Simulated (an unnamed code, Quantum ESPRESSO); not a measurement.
# PtS2 (P-3m1): zone-centre phonons, part 2 of 3

Which modes does PtS2 (P-3m1) have at the zone centre?

Quantum ESPRESSO 8.0 development, patched; DFT LDA, scalar-relativistic, plane waves, PseudoDojo norm-conserving pseudopotentials.

So far. Step 2 (A first look): A gap of 0.85 eV opens on this mesh, so the crystal is taken as an insulator; the start stands at 3.4 GPa. Step 4 (Ground state): The cell stands at -0.008 GPa, close enough for phonons. The relaxed cell has a = 3.559, c = 4.539 Å (conventional setting).

### 5. Linear response at Γ

At q = 0 one unit cell holds all displacements; symmetry groups them into irreducible representations that are solved one by one. With smeared occupations no response to a homogeneous field can be asked.

File ph.in:

```
phonons
&inputph
   prefix = 'x'
   outdir = './tmp'
   fildyn = 'g.dyn'
   tr2_ph = 1.0d-18
   alpha_mix(1) = 0.4
   nmix_ph = 8
/
0.000000000000 0.000000000000 0.000000000000
```

Launch:

```console
$ OMP_NUM_THREADS=1 mpirun -n 16 ph.x -nk 16 -in ph.in > ph.out
```

What it wrote:

```text
[banners, grids, parts of the stress and lines that vanish by symmetry left out]
[banner, memory and clock lines left out]
Program PHONON v.8.0dev

     Dynamical matrices for q-points given in input
     (   1q-points):
       N         xq(1)         xq(2)         xq(3)
       1   0.000000000   0.000000000   0.000000000

     ./tmp/x.save/

     IMPORTANT: XC functional enforced from input :
     Exchange-correlation= PW
                           (   1   4   0   0   0   0   0)
     Any further DFT definition will be discarded
     Please, verify this is what you really want

     G-vector sticks info

     Reading collected, re-writing distributed wavefunctions in ./tmp/

     Number and degeneracy of irreps per q-point
       N         xq(1)         xq(2)         xq(3)   N irreps
       1   0.000000000   0.000000000   0.000000000       6
        1   2   1   1   2   2

     Calculation of q =    0.0000000   0.0000000   0.0000000

     phonons

     bravais-lattice index     =            4
     lattice parameter (alat)  =       6.7261  a.u.
     unit-cell volume          =     336.0388 (a.u.)^3
     number of atoms/cell      =            3
     number of atomic types    =            2
     kinetic-energy cut-off    =      84.0000  Ry
     charge density cut-off    =     336.0000  Ry
     convergence threshold     =      1.0E-18
     beta                      =       0.4000
     number of iterations used =            8
     Exchange-correlation= PW
                           (   1   4   0   0   0   0   0)

     celldm(1)=    6.72609  celldm(2)=    0.00000  celldm(3)=    1.27518
     celldm(4)=    0.00000  celldm(5)=    0.00000  celldm(6)=    0.00000

     crystal axes: (cart. coord. in units of alat)
               a(1) = (  1.0000  0.0000  0.0000 )
               a(2) = ( -0.5000  0.8660  0.0000 )
               a(3) = (  0.0000  0.0000  1.2752 )

     reciprocal axes: (cart. coord. in units 2 pi/alat)
               b(1) = (  1.0000  0.5774 -0.0000 )
               b(2) = (  0.0000  1.1547  0.0000 )
               b(3) = (  0.0000 -0.0000  0.7842 )

     Atoms inside the unit cell:

     Cartesian axes

     site n.  atom      mass           positions (alat units)
        1  Pt    195.0840   tau(    1) = (    0.00000    0.00000    0.00000  )
        2  S      32.0600   tau(    2) = (   -0.00000    0.57735    0.33361  )
        3  S      32.0600   tau(    3) = (    0.50000    0.28868    0.94157  )

     Computing dynamical matrix for
                    q = (   0.0000000   0.0000000   0.0000000 )

     13 Sym.Ops. (with q -> -q+G )

     G cutoff =  385.0390  (  34917 G-vectors)     FFT grid: ( 40, 40, 54)

     number of k points=   238  Gaussian smearing, width (Ry)=  0.0030

     PseudoPot. # 1 for Pt read from file:
     ./pseudo/Pt.upf
     Pseudo is Norm-conserving + core correction, Zval = 18.0
     Using radial grid of 1340 points,  8 beta functions with:
                l(1) =   0
                l(2) =   0
                l(3) =   1
                l(4) =   1
                l(5) =   2
                l(6) =   2
                l(7) =   3
                l(8) =   3

     PseudoPot. # 2 for S  read from file:
     ./pseudo/S.upf
     Pseudo is Norm-conserving + core correction, Zval =  6.0
     Using radial grid of 1132 points,  6 beta functions with:
                l(1) =   0
                l(2) =   0
                l(3) =   1
                l(4) =   1
                l(5) =   2
                l(6) =   2

     Mode symmetry, D_3d (-3m)  point group:

     Atomic displacements:
     There are    6 irreducible representations

     Representation     1      1 modes -  To be done

     Representation     2      2 modes -  To be done

     Representation     3      1 modes -  To be done

     Representation     4      1 modes -  To be done

     Representation     5      2 modes -  To be done

     Representation     6      2 modes -  To be done

     Alpha used in Ewald sum =   2.8000

     Representation #   1 mode #   1

     Self-consistent Calculation

     The passes end when |ddv_scf|^2 is under  5.8E-19 (on this mesh; tr2_ph alone asks  1.0E-18)

     Pert. #  1: Fermi energy shift (Ry) =    -3.8054E-02    -6.4623E-27

      iter #   1   av.it.:   8.9
      thresh= 1.000E-02 alpha_mix =  0.400 |ddv_scf|^2 =  1.398E-05

     Pert. #  1: Fermi energy shift (Ry) =     6.1676E-02     1.9387E-26

      iter #   2   av.it.:  14.5
      thresh= 3.739E-04 alpha_mix =  0.400 |ddv_scf|^2 =  4.079E-06

     Pert. #  1: Fermi energy shift (Ry) =     2.1573E-02     6.0585E-28

      iter #   3   av.it.:  14.6
      thresh= 2.020E-04 alpha_mix =  0.400 |ddv_scf|^2 =  3.579E-07

     Pert. #  1: Fermi energy shift (Ry) =     3.1918E-02    -3.2312E-27

      iter #   4   av.it.:  14.1
      thresh= 5.983E-05 alpha_mix =  0.400 |ddv_scf|^2 =  2.926E-09

     Pert. #  1: Fermi energy shift (Ry) =     3.2733E-02    -2.4234E-27

      iter #   5   av.it.:  15.3
      thresh= 5.409E-06 alpha_mix =  0.400 |ddv_scf|^2 =  3.812E-11

     Pert. #  1: Fermi energy shift (Ry) =     3.2037E-02    -2.4234E-27

      iter #   6   av.it.:  14.4
      thresh= 6.174E-07 alpha_mix =  0.400 |ddv_scf|^2 =  7.398E-12

     Pert. #  1: Fermi energy shift (Ry) =     3.1551E-02    -2.4234E-27

      iter #   7   av.it.:  15.3
      thresh= 2.720E-07 alpha_mix =  0.400 |ddv_scf|^2 =  4.519E-14

     Pert. #  1: Fermi energy shift (Ry) =     3.1573E-02    -2.4234E-27

      iter #   8   av.it.:  15.8
      thresh= 2.126E-08 alpha_mix =  0.400 |ddv_scf|^2 =  1.463E-15

     Pert. #  1: Fermi energy shift (Ry) =     3.1577E-02    -2.4234E-27

      iter #   9   av.it.:  15.4
      thresh= 3.825E-09 alpha_mix =  0.400 |ddv_scf|^2 =  6.200E-17

     Pert. #  1: Fermi energy shift (Ry) =     3.1578E-02    -2.4234E-27

      iter #  10   av.it.:  15.8
      thresh= 7.874E-10 alpha_mix =  0.400 |ddv_scf|^2 =  2.554E-18

     Pert. #  1: Fermi energy shift (Ry) =     3.1578E-02    -2.4234E-27

      iter #  11   av.it.:  15.6
      thresh= 1.598E-10 alpha_mix =  0.400 |ddv_scf|^2 =  3.046E-20

     End of self-consistent calculation

     Convergence has been achieved

     Representation #   2 modes #   2   3

     Self-consistent Calculation

     The passes end when |ddv_scf|^2 is under  1.4E-19 (on this mesh; tr2_ph alone asks  1.0E-18)
      iter #   1   av.it.:   8.4
      thresh= 1.000E-02 alpha_mix =  0.400 |ddv_scf|^2 =  2.311E-07
      iter #   2   av.it.:  15.8
      thresh= 4.807E-05 alpha_mix =  0.400 |ddv_scf|^2 =  1.330E-08
      iter #   3   av.it.:  16.1
      thresh= 1.153E-05 alpha_mix =  0.400 |ddv_scf|^2 =  6.748E-10
[...]
End of self-consistent calculation

     Convergence has been achieved

     Representation #   3 mode #   4

     Self-consistent Calculation

     The passes end when |ddv_scf|^2 is under  5.8E-19 (on this mesh; tr2_ph alone asks  1.0E-18)
[...]
End of self-consistent calculation

     Convergence has been achieved

     Representation #   4 mode #   5

     Self-consistent Calculation

     The passes end when |ddv_scf|^2 is under  5.8E-19 (on this mesh; tr2_ph alone asks  1.0E-18)
[...]
End of self-consistent calculation

     Convergence has been achieved

     Representation #   5 modes #   6   7

     Self-consistent Calculation

     The passes end when |ddv_scf|^2 is under  1.4E-19 (on this mesh; tr2_ph alone asks  1.0E-18)
[...]
End of self-consistent calculation

     Convergence has been achieved

     Representation #   6 modes #   8   9

     Self-consistent Calculation

     The passes end when |ddv_scf|^2 is under  1.4E-19 (on this mesh; tr2_ph alone asks  1.0E-18)
[...]
iter #   4   av.it.:  16.9
      thresh= 6.662E-06 alpha_mix =  0.400 |ddv_scf|^2 =  2.753E-10
      iter #   5   av.it.:  17.0
      thresh= 1.659E-06 alpha_mix =  0.400 |ddv_scf|^2 =  3.899E-12
      iter #   6   av.it.:  16.7
      thresh= 1.974E-07 alpha_mix =  0.400 |ddv_scf|^2 =  4.579E-13
      iter #   7   av.it.:  17.5
      thresh= 6.767E-08 alpha_mix =  0.400 |ddv_scf|^2 =  2.056E-15
      iter #   8   av.it.:  17.2
      thresh= 4.534E-09 alpha_mix =  0.400 |ddv_scf|^2 =  4.696E-17
      iter #   9   av.it.:  15.8
      thresh= 6.853E-10 alpha_mix =  0.400 |ddv_scf|^2 =  7.832E-18
      iter #  10   av.it.:  17.1
      thresh= 2.799E-10 alpha_mix =  0.400 |ddv_scf|^2 =  8.722E-20

     End of self-consistent calculation

     Convergence has been achieved

     Number of q in the star =    1
     List of q in the star:
          1   0.000000000   0.000000000   0.000000000

     Diagonalizing the dynamical matrix

     q = (    0.000000000   0.000000000   0.000000000 )

 **************************************************************************
     freq (    1) =       0.002830 [THz] =       0.094408 [cm-1]
     freq (    2) =       0.008820 [THz] =       0.294190 [cm-1]
     freq (    3) =       0.008820 [THz] =       0.294190 [cm-1]
     freq (    4) =       8.990299 [THz] =     299.884111 [cm-1]
     freq (    5) =       8.990299 [THz] =     299.884111 [cm-1]
     freq (    6) =       9.334969 [THz] =     311.381046 [cm-1]
     freq (    7) =       9.334969 [THz] =     311.381046 [cm-1]
     freq (    8) =       9.736584 [THz] =     324.777480 [cm-1]
     freq (    9) =      10.017266 [THz] =     334.140015 [cm-1]
 **************************************************************************

     Mode symmetry, D_3d (-3m)  point group:

     freq (   1-   1) =          0.1  [cm-1]   --> A_2u L_2'       I
     freq (   2-   3) =          0.3  [cm-1]   --> E_u  L_3'       I
     freq (   4-   5) =        299.9  [cm-1]   --> E_g  L_3        R
     freq (   6-   7) =        311.4  [cm-1]   --> E_u  L_3'       I
     freq (   8-   8) =        324.8  [cm-1]   --> A_2u L_2'       I
     freq (   9-   9) =        334.1  [cm-1]   --> A_1g L_1        R
```

Read from the output:

- largest acoustic frequency at the zone centre before the sum rule: 0.29 cm⁻¹
- highest optical zone-centre mode (no LO-TO term): 334.1 cm⁻¹
- lowest optical zone-centre mode: 299.9 cm⁻¹

The acoustic modes at Γ come out as far as 0.3 cm⁻¹ from zero, where they should vanish, a small numerical error.

### 6. Zone-centre analysis

A rigid shift of the crystal must cost nothing, but grids and finite bases break this; the acoustic sum rule is imposed before the matrix is diagonalised again.

File dynmat.in:

```
&input
   fildyn = 'g.dyn'
   asr = 'crystal'
   fileig = 'dynmat.eig'
/
```

Launch:

```console
$ dynmat.x -in dynmat.in > dynmat.out
```

What it wrote:

```text
[banner, memory and clock lines left out]
Program DYNMAT v.8.0dev

     Reading Dynamical Matrix from file g.dyn
     ...Force constants read
     ...epsilon and Z* not read (not found on file)
     Acoustic Sum Rule: || Z*(ASR) - Z*(orig)|| =    0.000000E+00
     Acoustic Sum Rule: ||dyn(ASR) - dyn(orig)||=    1.929456E-06
     A direction for q was not specified:TO-LO splitting will be absent

     Polarizability (A^3 units)
     multiply by 1.000000 for Clausius-Mossotti correction (not under assume_isolated = 'mt')
         0.000000    0.000000    0.000000
         0.000000    0.000000    0.000000
         0.000000    0.000000    0.000000

     IR activities are in (D/A)^2/amu units

# mode   [cm-1]    [THz]      IR
    1     -0.00   -0.0000    0.0000
    2     -0.00   -0.0000    0.0000
    3     -0.00   -0.0000    0.0000
    4    299.88    8.9903    0.0000
    5    299.88    8.9903    0.0000
    6    311.38    9.3350    0.0000
    7    311.38    9.3350    0.0000
    8    324.78    9.7366    0.0000
    9    334.14   10.0173    0.0000

[end of the log left out, with the tail of the file of modes that dynmat.x writes under the same name]
```

Unit eigenvectors of the mass-weighted matrix after the sum rule; no LO-TO term. The modes at Γ (shares of kinetic energy by element, %):

```
mode  frequency (cm⁻¹)  symmetry  Pt %  S %
   1               0.0  acoustic    75   25
   2               0.0  acoustic    75   25
   3               0.0  acoustic    75   25
   4             299.9        Eg     0  100
   5             299.9        Eg     0  100
   6             311.4        Eu    25   75
   7             311.4        Eu    25   75
   8             324.8       A2u    25   75
   9             334.1       A1g     0  100
```

Displacements in mode 4 (299.9 cm⁻¹), the largest set to 1:
```
Pt1  0.00  0.00  0.00
S2   1.00  0.15  0.00
S3  -1.00 -0.15  0.00
```

Displacements in mode 8 (324.8 cm⁻¹), the largest set to 1:
```
Pt1  0.00  0.00 -0.33
S2   0.00  0.00  1.00
S3   0.00  0.00  1.00
```

The rule moves no optical mode by more than 0.1 cm⁻¹.

### 7. Sum rules set otherwise: a sum rule for molecules or wires on a crystal

This rule also removes rotations, which suits wires and not a crystal; it is tried to see the harm.

File dynmat.in:

```
&input
   fildyn = 'g.dyn'
   asr = 'one-dim'
   fileig = 'dynmat.eig'
/
```

Launch:

```console
$ dynmat.x -in dynmat.in > dynmat.out
```

What it wrote:

```text
[banner, memory and clock lines left out]
Program DYNMAT v.8.0dev

     Reading Dynamical Matrix from file g.dyn
     ...Force constants read
     ...epsilon and Z* not read (not found on file)
asr rotation axis in 1D system=    3
     For the rotational sum rules    1 atoms are taken in another cell, next to their neighbours
     Acoustic Sum Rule: || Z*(ASR) - Z*(orig)|| =    0.000000E+00
     Acoustic Sum Rule: ||dyn(ASR) - dyn(orig)||=    4.351975E-01
     A direction for q was not specified:TO-LO splitting will be absent

     Polarizability (A^3 units)
     multiply by 1.000000 for Clausius-Mossotti correction (not under assume_isolated = 'mt')
         0.000000    0.000000    0.000000
         0.000000    0.000000    0.000000
         0.000000    0.000000    0.000000

     IR activities are in (D/A)^2/amu units

# mode   [cm-1]    [THz]      IR
    1     -0.00   -0.0000    0.0000
    2     -0.00   -0.0000    0.0000
    3     -0.00   -0.0000    0.0000
    4      0.00    0.0000    0.0000
    5    299.88    8.9903    0.0000
    6    311.38    9.3350    0.0000
    7    324.78    9.7366    0.0000
    8    333.78   10.0065    0.0000
    9    334.14   10.0173    0.0000

[end of the log left out, with the tail of the file of modes that dynmat.x writes under the same name]
```

The run ended normally, but on settings that are not sound.

The fault: a sum rule for molecules or wires on a crystal; 1 optical mode is projected out to zero frequency, as if it were a rotation.

For a crystal the rule has to be 'simple' or 'crystal'.

Zone-centre frequencies as printed; negative means imaginary. Modes:

| mode | frequency (cm⁻¹) |
| --- | --- |
| 1 | 0 |
| 2 | 0 |
| 3 | 0 |
| 4 | 0 |
| 5 | 299.9 |
| 6 | 311.4 |
| 7 | 324.8 |
| 8 | 333.8 |
| 9 | 334.1 |

[end of part 2 of 3]

[Host names and launcher messages were left out of these logs when they were recorded.]

[Logs are printed without paths, hosts, clocks, repeated set-up lines and the standing remarks that a program may print on its own settings, such as how far it seeks lower states.]

[Hosts, paths, dates, database ids (printed as entryN), source tags and the programs' standing remarks are cut or masked in the printed files.]
